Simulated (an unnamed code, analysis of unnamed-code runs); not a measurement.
**Formation energy and levels of the complex NiV (split vacancy) in C (Fd-3m)**

Wanted: the transition levels of a complex in C (Fd-3m), from a cell of 64 host atoms with 2 C taken out and 1 Ni put in.

Method: place-levels on LDA runs: charge-transition levels and formation energies with image-charge correction and potential alignment at the atomic sites, in the unnamed code.

Experimental background.

For C, diamond (bulk crystal), “Enhanced Electron Emission Performance and Air‐Surface Stability in ScO‐Terminated Diamond for Thermionic Energy Converters” (2024, pmc:11600692) quotes earlier work: band gap (experimental band gap used as input) 5.47 eV [Literature experimental gap used as input, no source or temperature given; indirect gap …].

This is a report of a sequence of runs, with most program output left out.

### 1. The starting structure

The cell holds 63 atoms: 62 C and 1 Ni. Cell: a = 7.063 Å, b = 7.063 Å, c = 7.063 Å, α = 90.0°, β = 90.0°, γ = 90.0°. It derives from C (space group Fd-3m). Nearest the centre at fractional (0.438, 0.438, 0.562): Ni63 at 0.00 Å, C59 at 1.92 Å, C26 at 1.92 Å, C22 at 1.92 Å, C41 at 1.92 Å, C37 at 1.92 Å, C12 at 1.92 Å, C27 at 2.61 Å.

Structure file:

```xyz
63
Lattice="7.0635 0.0000 0.0000 0.0000 7.0635 0.0000 0.0000 0.0000 7.0635" Properties=species:S:1:pos:R:3 pbc="T T T"
C     0.0000    0.0000    0.0000
C     0.0000    1.7659    1.7659
C     1.7659    0.0000    1.7659
C     1.7659    1.7659    0.0000
C     0.8829    0.8829    0.8829
C     0.8829    2.6488    2.6488
C     2.6488    0.8829    2.6488
C     2.6488    2.6488    0.8829
C     0.0000    0.0000    3.5317
C     0.0000    1.7659    5.2976
C     1.7659    0.0000    5.2976
C     1.7659    1.7659    3.5317
C     0.8829    0.8829    4.4147
C     0.8829    2.6488    6.1805
C     2.6488    0.8829    6.1805
C     0.0000    3.5317    0.0000
C     0.0000    5.2976    1.7659
C     1.7659    3.5317    1.7659
C     1.7659    5.2976    0.0000
C     0.8829    4.4147    0.8829
C     0.8829    6.1805    2.6488
C     2.6488    4.4147    2.6488
C     2.6488    6.1805    0.8829
C     0.0000    3.5317    3.5317
C     0.0000    5.2976    5.2976
C     1.7659    3.5317    5.2976
C     1.7659    5.2976    3.5317
C     0.8829    4.4147    4.4147
C     0.8829    6.1805    6.1805
C     2.6488    4.4147    6.1805
C     2.6488    6.1805    4.4147
C     3.5317    0.0000    0.0000
C     3.5317    1.7659    1.7659
C     5.2976    0.0000    1.7659
C     5.2976    1.7659    0.0000
C     4.4147    0.8829    0.8829
C     4.4147    2.6488    2.6488
C     6.1805    0.8829    2.6488
C     6.1805    2.6488    0.8829
C     3.5317    0.0000    3.5317
C     3.5317    1.7659    5.2976
C     5.2976    0.0000    5.2976
C     5.2976    1.7659    3.5317
C     4.4147    0.8829    4.4147
C     4.4147    2.6488    6.1805
C     6.1805    0.8829    6.1805
C     6.1805    2.6488    4.4147
C     3.5317    3.5317    0.0000
C     3.5317    5.2976    1.7659
C     5.2976    3.5317    1.7659
C     5.2976    5.2976    0.0000
C     4.4147    4.4147    0.8829
C     4.4147    6.1805    2.6488
C     6.1805    4.4147    2.6488
C     6.1805    6.1805    0.8829
C     3.5317    5.2976    5.2976
C     5.2976    3.5317    5.2976
C     5.2976    5.2976    3.5317
C     4.4147    4.4147    4.4147
C     4.4147    6.1805    6.1805
C     6.1805    4.4147    6.1805
C     6.1805    6.1805    4.4147
Ni    3.0903    3.0903    3.9732
```

Screening for the image-charge correction: ε∞ = 5.87, ε0 = 5.87, from a response run on this crystal (DFPT, PBEsol) at that run's own cell.

The cell's shortest repeat is 7.1 Å.

### 2. What was run first

Levels follow from differences of total energies between charge states, each relaxed by itself.

Random displacements of about 0.05 Å break the site symmetry at the start, so that the relaxation can reach a distorted minimum if there is one. Forces are taken at the zone centre alone. The cell holds 1 electron more than the neutral one, with a uniform background that keeps it neutral on the whole. The electron count is odd, so at least one spin is unpaired; this run locks the moment at 1 μB.

The sampling was tested on the host first: at the k-points planned (1x1x1 Gamma-centred) its energy lies 0.093 eV an atom from the dense-mesh value, so the final energies take a denser sampling.

One state's input; the others differ in charge, spin, start and seed, and in occupations where the table says so.

qm1_M1.relax_smeared/input.yaml

```yaml
crystal:
  lattice:
    - [3.53172939, 0.0, 0.0]
    - [0.0, 3.53172939, 0.0]
    - [0.0, 0.0, 3.53172939]
  atoms:
    - { symbol: C, position: [0.0, 0.0, 0.0] }
    - { symbol: C, position: [0.0, 0.5, 0.5] }
    - { symbol: C, position: [0.5, 0.0, 0.5] }
    - { symbol: C, position: [0.5, 0.5, 0.0] }
    - { symbol: C, position: [0.25, 0.25, 0.25] }
    - { symbol: C, position: [0.25, 0.75, 0.75] }
    - { symbol: C, position: [0.75, 0.25, 0.75] }
    - { symbol: C, position: [0.75, 0.75, 0.25] }
  supercell: [2, 2, 2]
  defects:
    - { vacancy: 56 }
    - { vacancy: 15 }
    - { interstitial: { symbol: Ni, position: [0.4375, 0.4375, 0.5625] } }
total_charge: -1
basis:
  ecutwfc: 420
  xc_grid: 2
hamiltonian:
  xc: lda
kpoints:
  mp_grid: { grid: [1, 1, 1] }
magnetization:
  spin_polarized: true
  initial_magnetization: 1
  spin_locking: { lock_magnetization: hard }
scf:
  occupations: { method: fermi_dirac, width: 0.01 }
  max_iter: 60
output:
  forces: true
  charged_corrections:
    epsilon: 5.87
    static_epsilon: 5.87
    defect_position: [0.4375, 0.4375, 0.5625]
relax:
  f_tol: 0.01
  max_steps: 80
  random_displacement: { amplitude: 0.05, seed: 7882 }
checkpoint:
  write: "../qm1_M1.relax_smeared.run"
  compress: false
  write_wavefunctions: true
  write_every: 100000
```

The run is started by

```console
dft run input.yaml --threads 4 --pin off --max-ram 8478MiB --backend cpu --events-out ev --progress --plain --runs-dir out
```

The relaxed structure is kept and the sampling changed to a 2×2×2 shifted mesh.

The run of this state that the levels use, under LDA:

qm1_M1.point/input.yaml

```yaml
crystal:
  checkpoint: "../qm1_M1.relax_smeared.run"
  host: checkpoint
total_charge: -1
basis:
  ecutwfc: 420
  xc_grid: 2
hamiltonian:
  xc: lda
kpoints:
  mp_grid: { grid: [2, 2, 2], shift: [0.5, 0.5, 0.5] }
magnetization:
  spin_polarized: true
  initial_magnetization: 1
  spin_locking: { lock_magnetization: hard }
scf:
  occupations: { method: fermi_dirac, width: 0.01 }
  max_iter: 60
output:
  forces: true
  eigenvalues: true
  charged_corrections:
    epsilon: 5.87
    static_epsilon: 5.87
    defect_position: [0.4375, 0.4375, 0.5625]
  eigenstates: { localisation: true }
  populations: true
  efg: {}
  band_densities: [{ bands: [v1, v1] }, { bands: [c1, c1] }]
  write_density: true
  write_potential: true
  volumetric_format: npy
checkpoint:
  write: "../qm1_M1.point.run"
  compress: false
  write_wavefunctions: false
  write_every: 100000
```

Relaxations under LDA at the zone centre alone; times on 4 threads of Arm Neoverse V1, shared host:

```tsv
charge	moment (μB)	occupations	outcome	steps	largest displacement against the far atoms (Å)	time
−1	1	fermi-dirac	converged	6	0.08	44 s
0	2	fermi-dirac	converged	6	0.08	29 s
```

Single points under LDA at a 2×2×2 shifted mesh; times on 4 threads of Arm Neoverse V1, shared host:

```tsv
charge	moment (μB)	occupations	outcome	time
−1	1	fermi-dirac	converged	65 s
0	2	fermi-dirac	converged	64 s
```

Distances (Å) from the ideal centre to the nearest atoms after relaxation with LDA:

```tsv
charge	moment (μB)	1.	2.	3.	4.	5.	6.
−1	1	Ni 0.01	C 1.96	C 1.97	C 1.97	C 1.97	C 1.97
0	2	Ni 0.01	C 1.98	C 1.98	C 1.98	C 1.99	C 1.99
```

### 3. Levels against the band edges, LDA

A charged cell interacts with its images and the background, and its potential has another zero than the host's. place-levels removes the first by a point-charge model, screened by the static dielectric constant since the ions have relaxed around the charge, and the second by comparing potentials at atoms far from the defect.

The host is a run of the defect-free crystal in the same cutoffs, grids and k-points, so that basis and sampling errors cancel in part in the differences. The host is run in a cell of 8 atoms on a matching mesh. Its band edges are searched through the zone by a band path, so the gap is smaller than, or equal to, that on the mesh. Chemical potentials are energies per atom of C (diamond) and Ni (fcc), run with the same functional and cutoff. Carbon is taken as diamond, which semilocal functionals can put about 0.1 eV an atom over graphite.

levels.point.yaml

```yaml
host:
  run: host.point.run
states: [qm1_M1.point.run, q0_M2.point.run]
geometry_from:
  qm1_M1.point.run: qm1_M1.relax_smeared.run
  q0_M2.point.run: q0_M2.relax_smeared.run
chemical_potentials:
  C:
    energy: -242.992617
    dataset: <sha256 of the dataset>
  Ni:
    energy: -5773.377163
    dataset: <sha256 of the dataset>
epsilon: 5.87
static_epsilon: 5.87
vertical:
  - { from: qm1_M1.point.run, to: qm1_M1.point_neutral.run }
```

The run is started by

```console
dft place-levels levels.point.yaml -- --threads 4 --pin off --max-ram 8478MiB
```

Elapsed: 0.25 s, on 4 threads of Arm Neoverse V1, shared host.

Levels between the charges placed, in eV above the valence top:

```tsv
	gap (eV)	(0/−1)
LDA	4.17	0.55
```

Corrections by state:

```tsv
charge	moment (μB)	image terms and alignment (eV)	band filling (eV)	ε used	over the lowest of its charge, as the program ranks them, band filling apart (eV)
0	2.0	0.000	-	-	0.000
−1	1.0	0.348	-	5.87	0.000
```

The charged structures listed were also run neutral, and place-levels reads from each pair, by the potential or the spins, how wide the charge is by which they differ; that can be the carrier of either run.

```tsv
charge	rms radius (Å)	spread where it is widest against the cell (Å)	wide from (Å)	reading
−1	2.7	1.57	1.22	wide
```

The neutral runs of these pairs need not share the spin of the lowest neutral state, and very wide values only mean spread over the cell.

From the program's caveats on the states, each cut to its opening words:

- charge 0 (2 μB): its moments are held at its close (magnetization.spin_locking), by a field of 0.171 eV a Bohr magneton, and its energy and levels are of the state that this [...]
- charge 0 (2 μB), −1 (1 μB): flagged: seeded moment not kept
- charge −1 (1 μB): it parts from the run at its places by a charge that spreads by about 1.6 Å along one vector (1.2 Å or more is wide), by its potential at epsilon 5.87, taken [...]
- charge −1 (1 μB): its moments are held at its close (magnetization.spin_locking), by a field of 0.126 eV a Bohr magneton, and its energy and levels are of the state that this [...]

Chemical potentials of the elements' reference phases, run alike. Formation energy by charge state (elemental references; gap 4.17 eV):

```tsv
charge	at valence top (eV)	at conduction bottom (eV)	correction included (eV)
0	6.12	6.12	0.00
−1	6.67	2.50	0.35
```

```tsv
Fermi level (eV)	lowest formation energy (eV)
0.00	6.12
0.38	6.12
0.76	5.91
1.14	5.53
1.52	5.15
1.89	4.77
2.28	4.39
2.65	4.01
3.03	3.63
3.41	3.25
3.79	2.87
4.17	2.50
```

### 4. A changed set-up

In this try the input is made faulty on purpose, to show what that does.

Another version of the file is tried.

levels.try0.yaml is levels.point.yaml with these lines changed:

```diff
-  run: host.point.run
+  run: qm1_M1.point.run
```

The run is started by

```console
dft place-levels levels.try0.yaml -- --threads 4 --pin off --max-ram 8478MiB
```

It took 0.08 s on 4 threads of Arm Neoverse V1, shared host.

The change: a defect cell named as host.

The command refused this file.

### 5. What a wrong or other choice does

The levels are placed again with one choice changed, to see how much they rest on it.

levels.try1.yaml is levels.point.yaml with these lines changed:

```diff
+defect_position:
+  qm1_M1.point.run: [0.5575, 0.5575, 0.6825]
```

The run is started by

```console
dft place-levels levels.try1.yaml -- --threads 4 --pin off --max-ram 8478MiB
```

It took 0.25 s on 4 threads of Arm Neoverse V1, shared host.

The change: the charge placed away from the defect.

Levels in eV above the valence top; the changed ones are not the defect's:

```tsv
	gap (eV)	(0/−1)
changed	4.17	0.57
as set up	4.17	0.55
```

The largest shift is 0.02 eV.

### 6. Outcome

| Quantity | Value |
| --- | --- |
| gap of the host | 4.17 eV (LDA) |
| level (0/minus 1) | 0.55 eV above the valence top |
| lowest of the charges placed, just above the valence top (0.02 eV) | 0 |
| lowest of the charges placed, just below the conduction bottom (0.02 eV) | −1 |
| lowest formation energy at mid-gap of the charges run, elemental references | 4.58 eV |

Of the charges placed (−1 and 0), the lowest changes at 0.55 eV (0/−1) above the valence top, in a gap of 4.17 eV. Charges above 0 and below −1 were not placed, so these runs say nothing of levels that involve them. States placed: 0 at 2 μB; −1 at 1 μB. Other spin states or structures, where not listed, weren't placed. Ni is taken at its element; compounds, which aren't counted here, bound the chemical potentials and would shift these formation energies. Limits: the images are only 7.1 Å apart; LDA makes the gap too small and tends to spread out bound carriers; force components of up to 0.36 eV/Å remain in a run at the final settings.

Comparison with the measured values:

```
                             quantity  measured              LDA
band gap (least gap of the host) (eV)      5.47  4.17 (-1.30 eV)
```

Measured values from pmc:11600692 (2024).

Verdict: The band gap is off by -1.30 eV: a clear miss. Local and semilocal functionals usually give gaps below the measured ones. Zero-point and thermal motion shift the measured gap.

[Logs are printed without paths, hosts, clocks, repeated set-up lines and the standing remarks that a program may print on its own settings, such as how far it seeks lower states.]

[Hosts, paths, dates, database ids (printed as entryN), source tags and the programs' standing remarks are cut or masked in the printed files.]

[Where a table of states has a column of steps, it counts the stored structures, which are thinned; the runs took as many ionic steps or more.]

[A defect's name tells the site on which it was built; relaxed atoms can leave that site.]

[For some hosts the program warned that the k-mesh of the response run may be too coarse for force constants and the static dielectric constant; such warnings are not shown here.]
